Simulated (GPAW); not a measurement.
Consider Cu2HgGeS4 (I-42m).

```
Hg Ge Cu S
1.0
    -2.74365    2.74365    5.27115
     2.74365   -2.74365    5.27115
     2.74365    2.74365   -5.27115
Hg Ge Cu S
1 1 2 4
Cartesian
  0.0000 0.0000 0.0000
  0.0000 0.0000 5.2711
  2.7437 0.0000 2.6356
  0.0000 2.7436 2.6356
  1.2736 -1.2736 3.8785
  1.2736 1.2736 6.6638
  -1.2736 1.2736 3.8785
  1.4700 1.4700 1.3926
```

Absorber: atom 3, with 4 S at 2.31 Å (tetrahedral, site symmetry -4). Method: GPAW, LDA, excited-electron core hole (neutral cell), 8-atom cell with 5.5 Å between holes, 5×5×5 k points, dipole transitions, Gaussian full width 1.55 eV up to 4 eV, rising linearly to 3.5 eV at 25 eV, without spin-orbit coupling.

Where do the maxima of the Cu K edge fall?

Main maxima up to 30 eV above the zero (height): 5.4 eV (1.39), 8.4 eV (0.98), 11.8 eV (1.13), 16.6 eV (1.20) and 28.4 eV (1.19). A K edge sees empty p states on the absorber. The total-energy difference is 8991.76 eV. One term is added: -29.79 eV, since the hole is spin-paired here and a spin-polarised one costs that much less in the free atom (computed apart). The photon energy is then 8961.97 eV. The tabulated edge of the element is 8979 eV. The functional leaves an error in such absolute values: in the free atom LDA prices this hole 18.3 eV below PBE (computed apart), and PBE is itself good to a few eV.

The Cu K spectrum (energy from the lowest empty level; intensity scaled to a mean of 1 over the first 20 eV; polarised curves are means over the symmetry-equivalent atoms):

```csv
E (eV),isotropic,ε ⊥ c,ε ∥ c
-2.0,0.00,0.00,0.00
-1.5,0.00,0.00,0.00
-1.0,0.01,0.01,0.00
-0.5,0.03,0.04,0.01
0.0,0.08,0.11,0.04
0.5,0.17,0.21,0.10
1.0,0.29,0.33,0.21
1.5,0.41,0.43,0.37
2.0,0.52,0.48,0.60
2.5,0.62,0.50,0.86
3.0,0.77,0.60,1.11
3.5,0.99,0.83,1.31
4.0,1.18,1.05,1.44
4.5,1.29,1.20,1.46
5.0,1.35,1.33,1.39
5.5,1.38,1.44,1.27
6.0,1.32,1.42,1.12
6.5,1.15,1.26,0.95
7.0,1.00,1.09,0.81
7.5,0.94,1.02,0.78
8.0,0.96,1.02,0.84
8.5,0.98,1.01,0.91
9.0,0.95,0.96,0.94
9.5,0.92,0.91,0.94
10.0,0.93,0.91,0.96
10.5,1.00,0.98,1.03
11.0,1.08,1.06,1.12
11.5,1.12,1.10,1.17
12.0,1.13,1.10,1.17
12.5,1.11,1.09,1.16
13.0,1.10,1.08,1.14
13.5,1.10,1.09,1.12
14.0,1.11,1.11,1.11
14.5,1.12,1.12,1.11
15.0,1.13,1.13,1.13
15.5,1.16,1.15,1.16
16.0,1.18,1.17,1.20
16.5,1.20,1.19,1.22
17.0,1.19,1.18,1.22
17.5,1.17,1.16,1.19
18.0,1.13,1.13,1.15
18.5,1.09,1.08,1.10
19.0,1.04,1.04,1.05
19.5,1.00,1.00,1.00
20.0,0.97,0.98,0.94
20.5,0.94,0.97,0.89
21.0,0.93,0.97,0.85
21.5,0.93,0.98,0.82
22.0,0.93,0.99,0.81
22.5,0.92,0.98,0.81
23.0,0.91,0.96,0.82
23.5,0.91,0.94,0.84
24.0,0.91,0.93,0.87
24.5,0.92,0.93,0.90
25.0,0.95,0.95,0.95
25.5,0.99,0.98,1.00
26.0,1.03,1.02,1.06
26.5,1.08,1.06,1.11
27.0,1.12,1.11,1.15
27.5,1.16,1.14,1.19
28.0,1.18,1.17,1.20
28.5,1.19,1.18,1.20
29.0,1.18,1.17,1.19
29.5,1.15,1.14,1.16
30.0,1.11,1.10,1.11
30.5,1.05,1.05,1.06
```

The script folds with a Gaussian, whereas the core hole's own line is a Lorentzian, so the onset is too steep and the first peak too high. The unit cell's mesh shows no gap over 0.35 eV. That is right for a metallic compound; for a small-gap or correlated insulator it would be the fault of the functional or of the assumed magnetic order, and the hole would be screened too well. The holes are only 5.5 Å apart, so the shape is probably not converged with cell size; no larger cell was run here. The structure is a published determination, not relaxed.

Wall times of the underlying runs (GPAW, LDA, Cu2HgGeS4, 8 atoms, cutoff 430 eV), all on 4 MPI ranks of Intel Xeon Platinum 8488C (Sapphire Rapids), shared host:

| run | k-mesh | spectrum's k-mesh | empty bands | core hole | wall time |
| --- | --- | --- | --- | --- | --- |
| SCF | 6×6×6 | – | – | – | 29 s |
| core-level spectrum | 5×5×5 | 5×5×5 | 97 | XCH | 44 s |

[Banner, clock and machine lines of the logs are left out without a mark of their own.]

[Logs are printed without paths, hosts, clocks, repeated set-up lines and the standing remarks that a program may print on its own settings, such as how far it seeks lower states.]

[Hosts, paths, dates, database ids (printed as entryN), source tags and the programs' standing remarks are cut or masked in the printed files.]

[Lists of maxima count a maximum above −3 eV only where it reaches 4 % of the highest in the window and stands out from its surroundings by 2 % of it (1.5 % where it reaches 55 %); shoulders and weaker maxima are passed over, and of the rest the first, up to two pre-edge ones and the few strongest are named.]
